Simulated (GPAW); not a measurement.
# A GW run on KBr (Fm-3m) in GPAW, with inputs changed

A base run on KBr (Fm-3m), then changed inputs.

Program: GPAW 26.7.0. Level of theory: PBE and many-body steps on it, plane waves. Results are calculated unless marked as measured.

## 1. Set-up

The structure is cubic, space group Fm-3m (No. 225). Conventional cell: a = 6.600 Å, b = 6.600 Å, c = 6.600 Å, α = 90.00°, β = 90.00°, γ = 90.00°. Nearest to K lie 6 Br at 3.30 Å. Nearest to Br lie 6 K at 3.30 Å. Farther neighbours and most contacts between anions are not listed.

Coordinates:

```cif
data_structure
_symmetry_space_group_name_H-M 'P 1'
_symmetry_Int_Tables_number 1
_cell_length_a 4.6669
_cell_length_b 4.6669
_cell_length_c 4.6669
_cell_angle_alpha 60.000
_cell_angle_beta 60.000
_cell_angle_gamma 60.000
_cell_volume 71.87
loop_
_atom_site_label
_atom_site_type_symbol
_atom_site_fract_x
_atom_site_fract_y
_atom_site_fract_z
_atom_site_occupancy
K1 K 0.00000 0.00000 0.00000 1
Br2 Br 0.50000 0.50000 0.50000 1
```

The cell and positions come from the Crystallography Open Database and are kept as given unless a step says otherwise.

## 2. Base

This step: GPAW 26.7.0; G0W0 on PBE, plane waves, PAW.

Now the one-shot GW correction: screening in the RPA, then the self-energy of the levels asked for.

File run.py:

```python
import json
import numpy as np
from gpaw.mpi import world
from gpaw.response.g0w0 import G0W0

gw = G0W0('full.gpw',
    filename='gw',
    kpts=[0],
    bands=(6, 10),
    ecut=105,
    nbands=175,
    integrate_gamma='WS',
    ppa=True)
gw.calculate()
res = {mode: {k: v for k, v in r.items() if k != 'sigma_eskwn'}
       for mode, r in gw.all_results.items()}

if world.rank == 0:
    with open('result.json', 'w') as f:
        json.dump(res, f, default=lambda x: x.tolist())
```

Command:

```
mpirun -n 8 gpaw python run.py
```

Numbers of over 12 decimals in the logs are rounded to 6 here.

Output:

```text
Using integrator: PointIntegrator
FrequencyGridDescriptor(from 0.000+0.000j to 0.000+27.211j eV, 2 points)
Nonperiodic BCs:  [False False False]
Using integrator: PointIntegrator
FrequencyGridDescriptor(from 0.000+0.000j to 0.000+27.211j eV, 2 points)
Nonperiodic BCs:  [False False False]
  ___  _ _ _
 |   || | | |
 | | || | | |
 |__ ||_____|
 |___|

BZ k-points: Symmetries present (total): 48

  [... matrices ...]
64 k-points: 4 x 4 x 4 Monkhorst-Pack grid + [1/8,1/8,1/8]
8 k-points in the irreducible part of the Brillouin zone
       k-points in crystal coordinates                weights
   0:     0.00000000    0.00000000    0.00000000          1/64
   1:     0.25000000    0.25000000    0.00000000          6/64
   2:     0.25000000    0.25000000    0.25000000          8/64
   3:     0.50000000    0.25000000   -0.25000000          6/64
   4:     0.50000000    0.25000000    0.25000000         12/64
   5:     0.50000000    0.50000000    0.00000000          3/64
   6:     0.50000000    0.50000000    0.25000000         24/64
   7:     0.50000000    0.50000000    0.50000000          4/64

Distributing spins, k-points and bands (1 x 1 x 4) over 8 processes
Number of blocks: 1

Quasi particle states:
k-points (IBZ indices): [0]
Band range: (6, 10)
  [... matrices ...]
Computational parameters:
Plane wave cut-off: 105 eV
Number of bands: 175
Coulomb cutoff: None
Broadening: 0.1 eV

fxc modes: GW
Kernel: RPA
Using Godby-Needs plasmon-pole approximation:
  Fitting energy: i*E0, E0 = 1.000 Hartree
Summing all q:

Calculating screened Coulomb potential
No Coulomb truncation
FrequencyGridDescriptor(from 0.000+0.000j to 0.000+27.211j eV, 2 points)
Removing empty qpoint cache files...

Calculating chi0 body with:
    Ground state adapter containing:
    Number of spins: 1
    Number of kpoints: 64
    Number of irreducible kpoints: 8
    Number of completely occupied states: 8
    Number of partially occupied states: 8
    Occupied states memory: 1.6875 M / cpu

    Linear response parametrization:
    q_c: [0.0, 0.0, 0.0]
    Number of frequency points: 2
    Planewave cutoff: 105.0
    Number of bands: 175
    Number of planewaves: 169
    Broadening (eta): 1e-06
    comm.size: 8
    kncomm.size: 8
    blockcomm.size: 1

    Memory estimate of potentially large arrays:
        chi0_wGG: 0.871613 M / cpu
Integrating chi0 body.

Symmetries of q_c:
    Direct symmetries (Uq -> q): 48
    Indirect symmetries (TUq -> q): 0
In total 48 allowed symmetries.

  [... matrices ...]
8 groups of equivalent kpoints. 87.5% reduction.

Integral kind: response function
Integrating chi0 head and wings.

Symmetries of q_c:
    Direct symmetries (Uq -> q): 48
    Indirect symmetries (TUq -> q): 0
In total 48 allowed symmetries.

  [... matrices ...]
8 groups of equivalent kpoints. 87.5% reduction.

Integral kind: response function wings

Calculating chi0 body with:
    Ground state adapter containing:
    Number of spins: 1
    Number of kpoints: 64
    Number of irreducible kpoints: 8
    Number of completely occupied states: 8
    Number of partially occupied states: 8
    Occupied states memory: 1.6875 M / cpu

    Linear response parametrization:
[... the further q-points ...]

Results:
f:      Occupation numbers
eps:     KS-eigenvalues [eV]
vxc:     KS vxc [eV]
exx:     Exact exchange [eV]
sigma:   Self-energies [eV]
dsigma:  Self-energy derivatives
Z:       Renormalization factors
qp:      QP-energies [eV]

k-point 0 (0): (0.000, 0.000, 0.000)                GW
band       f     eps     vxc     exx   sigma  dsigma       Z      qp
                                                                   GW
   6   1.000  -0.198 -15.562 -19.429   1.625  -0.213   0.825  -2.046
   7   1.000  -0.198 -15.562 -19.429   1.624  -0.213   0.825  -2.046
   8   0.000   4.244  -7.850  -4.294  -2.861  -0.146   0.873   4.851
   9   0.000   7.404  -8.823  -4.131  -3.066  -0.152   0.868   8.816
```

It took 41 s on 8 MPI ranks of Arm Neoverse V1, shared host; peak memory 2.3 GiB; 5.1 min of CPU time.

Numbers from this step:

```
G0W0 gap on the points computed              : 6.897 eV
least direct G0W0 gap on the computed points : 6.897 eV
Z at the valence top                         : 0.8247
Z at the conduction bottom                   : 0.8729
starting gap on the mesh                     : 4.442 eV
k of the valence top                         : 0, 0, 0
k of the conduction bottom                   : 0, 0, 0
```

The gap on the mesh goes from 4.44 eV to 6.90 eV, a correction of +2.46 eV.

## 3. Low response cutoff

Edit run.py of step 2 so:

```diff
@@ -9,4 +9,4 @@
     bands=(6, 10),
-    ecut=105,
-    nbands=175,
+    ecut=30,
+    nbands=270,
     integrate_gamma='WS',
```

Command:

```
mpirun -n 8 gpaw python run.py
```

Output:

```text
Using integrator: PointIntegrator
FrequencyGridDescriptor(from 0.000+0.000j to 0.000+27.211j eV, 2 points)
Nonperiodic BCs:  [False False False]
Using integrator: PointIntegrator
FrequencyGridDescriptor(from 0.000+0.000j to 0.000+27.211j eV, 2 points)
Nonperiodic BCs:  [False False False]
  ___  _ _ _
 |   || | | |
 | | || | | |
 |__ ||_____|
 |___|

BZ k-points: Symmetries present (total): 48

  [... matrices ...]
64 k-points: 4 x 4 x 4 Monkhorst-Pack grid + [1/8,1/8,1/8]
8 k-points in the irreducible part of the Brillouin zone
       k-points in crystal coordinates                weights
   0:     0.00000000    0.00000000    0.00000000          1/64
   1:     0.25000000    0.25000000    0.00000000          6/64
   2:     0.25000000    0.25000000    0.25000000          8/64
[...]
6:     0.50000000    0.50000000    0.25000000         24/64
   7:     0.50000000    0.50000000    0.50000000          4/64

Distributing spins, k-points and bands (1 x 1 x 4) over 8 processes
Number of blocks: 1

Quasi particle states:
k-points (IBZ indices): [0]
Band range: (6, 10)
  [... matrices ...]
Computational parameters:
Plane wave cut-off: 30 eV
Number of bands: 270
Coulomb cutoff: None
Broadening: 0.1 eV

fxc modes: GW
Kernel: RPA
Using Godby-Needs plasmon-pole approximation:
  Fitting energy: i*E0, E0 = 1.000 Hartree
Summing all q:

Calculating screened Coulomb potential
No Coulomb truncation
FrequencyGridDescriptor(from 0.000+0.000j to 0.000+27.211j eV, 2 points)
Removing empty qpoint cache files...

Calculating chi0 body with:
    Ground state adapter containing:
    Number of spins: 1
    Number of kpoints: 64
    Number of irreducible kpoints: 8
    Number of completely occupied states: 8
    Number of partially occupied states: 8
    Occupied states memory: 1.6875 M / cpu

    Linear response parametrization:
    q_c: [0.0, 0.0, 0.0]
    Number of frequency points: 2
    Planewave cutoff: 30.0
    Number of bands: 270
    Number of planewaves: 27
    Broadening (eta): 1e-06
    comm.size: 8
    kncomm.size: 8
    blockcomm.size: 1

    Memory estimate of potentially large arrays:
        chi0_wGG: 0.022247 M / cpu
Integrating chi0 body.

Symmetries of q_c:
    Direct symmetries (Uq -> q): 48
    Indirect symmetries (TUq -> q): 0
In total 48 allowed symmetries.

  [... matrices ...]
8 groups of equivalent kpoints. 87.5% reduction.

Integral kind: response function
Integrating chi0 head and wings.

Symmetries of q_c:
    Direct symmetries (Uq -> q): 48
    Indirect symmetries (TUq -> q): 0
In total 48 allowed symmetries.

  [... matrices ...]
8 groups of equivalent kpoints. 87.5% reduction.

Integral kind: response function wings

Calculating chi0 body with:
    Ground state adapter containing:
    Number of spins: 1
    Number of kpoints: 64
    Number of irreducible kpoints: 8
    Number of completely occupied states: 8
    Number of partially occupied states: 8
    Occupied states memory: 1.6875 M / cpu

    Linear response parametrization:
    q_c: [0.25, 0.25, 0.0]
[... the further q-points ...]

Results:
f:      Occupation numbers
eps:     KS-eigenvalues [eV]
vxc:     KS vxc [eV]
exx:     Exact exchange [eV]
sigma:   Self-energies [eV]
dsigma:  Self-energy derivatives
Z:       Renormalization factors
qp:      QP-energies [eV]

k-point 0 (0): (0.000, 0.000, 0.000)                GW
band       f     eps     vxc     exx   sigma  dsigma       Z      qp
                                                                   GW
   6   1.000  -0.198 -15.562 -19.429   2.054  -0.194   0.837  -1.715
   7   1.000  -0.198 -15.562 -19.429   2.054  -0.194   0.837  -1.715
   8   0.000   4.244  -7.850  -4.294  -2.969  -0.145   0.873   4.756
   9   0.000   7.404  -8.823  -4.131  -3.075  -0.150   0.869   8.810
```

The job ended after 43 s (8 MPI ranks; peak memory 2.5 GiB).

Numbers from this step:

```yaml
g0w0_gap_on_the_points_computed: 6.472 eV
least_direct_g0w0_gap_on_the_computed_points: 6.472 eV
z_at_the_valence_top: 0.8373
z_at_the_conduction_bottom: 0.8730
starting_gap_on_the_mesh: 4.442 eV
k_of_the_valence_top: 0, 0, 0
k_of_the_conduction_bottom: 0, 0, 0
```

## 4. Unknown treatment of q = 0

Edit run.py of step 3 so:

```diff
@@ -9,5 +9,5 @@
     bands=(6, 10),
-    ecut=30,
+    ecut=140,
     nbands=270,
-    integrate_gamma='WS',
+    integrate_gamma='analytic',
     ppa=True)
```

Command:

```
mpirun -n 8 gpaw python run.py
```

Output:

```text

--- the script ended with ---
KeyError: 'analytic'
```

The job ended after 13 s (8 MPI ranks; peak memory 0.94 GiB).

The run stopped with an error after 13 s.

The fault put into this input: unknown treatment of q = 0.

## 5. The runs together

Times are wall times on 8 MPI ranks of Arm Neoverse V1, shared host, good to a factor of about two.

```
                run   mesh  bands  screening cutoff (eV)  DFT gap (eV)  gap on the mesh (eV)  direct (eV)  time
               base  4×4×4    175                    105         4.442                 6.897        6.897  41 s
low response cutoff  4×4×4    270                     30         4.442                 6.472        6.472  43 s
```

## 6. Summary of results

```json
{"base": "6.897 eV", "low response cutoff": "6.472 eV", "known limits": "not at the basis limit; no spin-orbit coupling"}
```

Low response cutoff: −0.425 eV against base (keys changed: ecut_chi and nbands; the shift is their joint effect). Bands and cutoff are finite, so the gap is not at the basis limit. The miss can reach some tenths of an eV and take either sign; the mesh is an error of its own. These stock PAW sets were not made for GW; the filled d or f shell of Br lies in the frozen core, which bears on start and correction. In the G0W0 runs levels were corrected at 1 k point alone, so a gap called «on the mesh» is the least over those, and an edge elsewhere would be missed. The many-body steps are scalar-relativistic: spin-orbit coupling is not in them.

[Paths, hosts, dates, memory and timing lines, banners, echoed tables and standing remarks are left out of the program output.]

[Logs are printed without paths, hosts, clocks, repeated set-up lines and the standing remarks that a program may print on its own settings, such as how far it seeks lower states.]

[Runs of the session that timed out or met a known fault of the program may be left out.]

[Hosts, paths, dates, database ids (printed as entryN), source tags and the programs' standing remarks are cut or masked in the printed files.]
